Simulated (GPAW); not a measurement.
# TiO2 (Rutile): convergence and level of theory in optics, part 2 of 2

Aim: to see which settings the spectrum of TiO2 (Rutile) depends on, and what each costs.

GPAW 26.7.0; DFT, PBE, plane-wave PAW (GPAW data sets), scalar-relativistic, RPA, optical limit.

So far. Step 6 (ALDA kernel): ε∞ goes from 6.91 to 6.99 and the main peak stays at 4.48 eV, at about the same cost with the bands' step included (this step alone took 37 s, against 29 s). Step 6 (ALDA kernel): The most distinct maxima of the Im ε, E ∥ x (base run) lie at 2.98, 3.81, 4.47 and 7.55 eV, the highest at 4.47 eV. 

### Step 7. ALDA kernel with scissors of 0.5 eV (continued)

Level of this step: DFT, PBE, plane-wave PAW (GPAW data sets), scalar-relativistic, linear-response TDDFT with the ALDA kernel, optical limit (GPAW).

The runs together, line E ∥ x. Table of Im ε, E ∥ x by photon energy; read off at these points:

| photon energy (eV) | base run | ALDA kernel with scissors of 0.5 eV |
| --- | --- | --- |
| 0.00 | 0 | 0 |
| 0.50 | 0.0335 | 0.0232 |
| 1.00 | 0.0761 | 0.0507 |
| 1.50 | 0.146 | 0.0898 |
| 2.00 | 0.322 | 0.158 |
| 2.50 | 1.20 | 0.336 |
| 3.00 | 7.23 | 1.24 |
| 3.50 | 7.53 | 7.42 |
| 3.81 | 7.74 | 7.36 |
| 4.00 | 6.97 | 7.69 |
| 4.50 | 7.92 | 7.05 |
| 5.00 | 5.28 | 7.96 |
| 5.50 | 3.71 | 5.27 |
| 6.00 | 3.28 | 3.70 |
| 6.50 | 3.68 | 3.26 |
| 7.00 | 5.00 | 3.69 |
| 7.50 | 6.13 | 5.03 |
| 8.00 | 4.94 | 6.16 |
| 8.09 | 4.82 | 6.28 |
| 8.50 | 3.58 | 4.96 |
| 9.00 | 1.92 | 3.60 |
| 9.50 | 1.81 | 1.95 |
| 10.00 | 1.77 | 1.83 |
| 10.50 | 1.38 | 1.75 |
| 11.00 | 1.30 | 1.37 |
| 11.50 | 1.19 | 1.32 |
| 12.00 | 1.07 | 1.22 |
| 12.50 | 1.03 | 1.09 |
| 13.00 | 1.55 | 1.08 |
| 13.25 | 1.88 | 1.40 |
| 13.50 | 1.34 | 1.62 |

ε∞ goes from 6.91 to 6.45 and the main peak goes from 4.48 to 4.98 eV, at about the same cost with the bands' step included (this step alone took 36 s, against 29 s). Kernel and scissors change together here, so their effects are mixed.

### Step 8. ALDA kernel with scissors of 1 eV

df.py reads:

```python
from gpaw.response.df import DielectricFunction

df = DielectricFunction('full.gpw', frequencies={'type': 'nonlinear', 'domega0': 0.03, 'omega2': 8},
                        ecut=70,
                        eta=0.12,
                        nbands=59,
                        eshift=1,
                        txt='df.txt')
for direction in ['x', 'z']:
    df.get_dielectric_function(xc='ALDA', direction=direction, filename=f'df_{direction}.csv')
```

Launch:

```
> OMP_NUM_THREADS=1 python df.py
```

Numbers of over 12 decimals in the logs are rounded to 6 here.

What it wrote:

```text
Using integrator: PointIntegrator
NonLinearFrequencyDescriptor(from 0.000 to 90.926 eV, 532 points)
Nonperiodic BCs:  [False False False]
Using integrator: PointIntegrator
NonLinearFrequencyDescriptor(from 0.000 to 90.926 eV, 532 points)
Nonperiodic BCs:  [False False False]

Calculating chi0 body with:
    Ground state adapter containing:
    Number of spins: 1
    Number of kpoints: 539
    Number of irreducible kpoints: 96
    Number of completely occupied states: 24
    Number of partially occupied states: 24

    Linear response parametrization:
    q_c: [0.0, 0.0, 0.0]
[...]
Calculating chi0 optical extensions with:
    Ground state adapter containing:
    Number of spins: 1
    Number of kpoints: 539
    Number of irreducible kpoints: 96
    Number of completely occupied states: 24
    Number of partially occupied states: 24

    Linear response parametrization:
    Number of frequency points: 532
    Planewave cutoff: 70.0
    Number of bands: 59
    Number of planewaves: 73
    Broadening (eta): 0.12
Integrating chi0 head and wings.

Symmetries of q_c:
    Direct symmetries (Uq -> q): 8
    Indirect symmetries (TUq -> q): 0
In total 8 allowed symmetries.

96 groups of equivalent kpoints. 82.189239% reduction.

Integral kind: spectral function wings
```

Run time: 36 s. Hardware: 1 thread of Arm Neoverse V2, shared host; peak memory 0.82 GiB.

Read-outs, printed or worked out from the files:

| Item | Value |
| --- | --- |
| electronic dielectric constant ε∞, mean over x, y and z (by symmetry where fewer were run) | 6.015 |
| main peak of Im epsilon, first axis | 5.478 eV |

The runs together, line E ∥ x. Table of Im ε, E ∥ x by photon energy; read off at these points:

| photon energy (eV) | base run | ALDA kernel with scissors of 1 eV |
| --- | --- | --- |
| 0.000 | 0 | 0 |
| 0.250 | 0.0163 | 0.00818 |
| 0.500 | 0.0335 | 0.0166 |
| 0.750 | 0.0529 | 0.0257 |
| 1.000 | 0.0761 | 0.0356 |
| 1.250 | 0.106 | 0.0469 |
| 1.500 | 0.146 | 0.0603 |
| 1.750 | 0.208 | 0.0766 |
| 2.000 | 0.322 | 0.0974 |
| 2.250 | 0.554 | 0.125 |
| 2.500 | 1.20 | 0.165 |
| 2.750 | 3.24 | 0.226 |
| 3.000 | 7.23 | 0.342 |
| 3.250 | 6.78 | 0.578 |
| 3.500 | 7.53 | 1.24 |
| 3.750 | 7.63 | 3.34 |
| 3.807 | 7.74 | 4.23 |
| 4.000 | 6.97 | 7.39 |
| 4.250 | 6.80 | 6.96 |
| 4.500 | 7.92 | 7.69 |
| 4.750 | 6.38 | 7.77 |
| 5.000 | 5.28 | 7.06 |
| 5.250 | 4.21 | 6.90 |
| 5.466 | 3.73 | 7.99 |
| 5.500 | 3.71 | 7.96 |
| 5.750 | 3.22 | 6.39 |
| 6.000 | 3.28 | 5.28 |
| 6.250 | 3.40 | 4.20 |
| 6.500 | 3.68 | 3.70 |
| 6.750 | 4.44 | 3.20 |
| 7.000 | 5.00 | 3.26 |
| 7.250 | 5.01 | 3.39 |
| 7.500 | 6.13 | 3.68 |
| 7.554 | 6.27 | 3.87 |
| 7.750 | 5.51 | 4.44 |
| 8.000 | 4.94 | 5.02 |
| 8.250 | 4.43 | 5.05 |
| 8.500 | 3.58 | 6.16 |
| 8.578 | 3.38 | 6.30 |
| 8.750 | 2.74 | 5.51 |
| 9.000 | 1.92 | 4.96 |
| 9.250 | 1.89 | 4.45 |
| 9.500 | 1.81 | 3.61 |
| 9.750 | 1.73 | 2.77 |
| 10.000 | 1.77 | 1.96 |
| 10.250 | 1.51 | 1.91 |
| 10.500 | 1.38 | 1.83 |
| 10.750 | 1.19 | 1.75 |
| 11.000 | 1.30 | 1.76 |
| 11.250 | 1.13 | 1.50 |
| 11.500 | 1.19 | 1.37 |
| 11.750 | 1.28 | 1.21 |
| 12.000 | 1.07 | 1.32 |
| 12.250 | 1.17 | 1.14 |
| 12.500 | 1.03 | 1.22 |
| 12.750 | 1.33 | 1.29 |
| 13.000 | 1.55 | 1.09 |
| 13.250 | 1.88 | 1.22 |
| 13.500 | 1.34 | 1.09 |
| 13.750 | 1.07 | 1.41 |

ε∞ goes from 6.91 to 6.01 and the main peak goes from 4.48 to 5.48 eV, at about the same cost with the bands' step included (this step alone took 36 s, against 29 s). Kernel and scissors change together here, so their effects are mixed.

### Step 9. The ladder

Times include the step that made the bands; memory is that of the last step alone.

Times are for 1 thread of Arm Neoverse V2, shared host. The series side by side:

| no. | run | electronic dielectric constant ε∞, mean over x, y and z (by symmetry where fewer were run) | main peak of Im epsilon, first axis (eV) | time | memory (GiB) |
| --- | --- | --- | --- | --- | --- |
| 1 | dielectric function, RPA | 6.909 | 4.481 | 3.3 min | 0.38 |
| 2 | scissors of 2 eV | 5.298 | 6.483 | 3.3 min | 0.38 |
| 3 | scissors of 3 eV | 4.813 | 7.483 | 3.3 min | 0.38 |
| 4 | ALDA kernel | 6.985 | 4.478 | 3.4 min | 0.82 |
| 5 | ALDA kernel with scissors of 0.5 eV | 6.449 | 4.979 | 3.4 min | 0.82 |
| 6 | ALDA kernel with scissors of 1 eV | 6.015 | 5.478 | 3.4 min | 0.82 |

### Step 10. Results

| Item | Value |
| --- | --- |
| electronic dielectric constant ε∞, mean over x, y and z (by symmetry where fewer were run) (RPA) | 6.91 |
| main peak of Im epsilon, first axis | 4.48 eV |

ε∞ moves most in “scissors of 3 eV” (-30 %), “scissors of 2 eV” (-23 %) and “ALDA kernel with scissors of 1 eV” (-13 %). On the mesh the gap is 1.91 eV and the least direct gap 1.91 eV. Across the runs of step 9 the electronic dielectric constant ε∞, mean over x, y and z (by symmetry where fewer were run) runs from 4.81 (scissors of 3 eV) to 6.99 (ALDA kernel). In the base spectrum excitons and phonon-assisted transitions are missing; PBE gaps are as a rule too small, which pulls the onset down and ε∞ up. The sum runs over mesh points, so small or evenly spaced maxima can still be ripples of the mesh. In this version of GPAW the matrix elements of the optical limit are incomplete, which can lower ε − 1 by up to a tenth where first-row anions or d states rule, and shift it by more in d metals.

[Machine, clock and banner lines and Python warnings are left out of the logs.]

[Logs are printed without paths, hosts, clocks, repeated set-up lines and the standing remarks that a program may print on its own settings, such as how far it seeks lower states.]

[Hosts, paths, dates, database ids (printed as entryN), source tags and the programs' standing remarks are cut or masked in the printed files.]
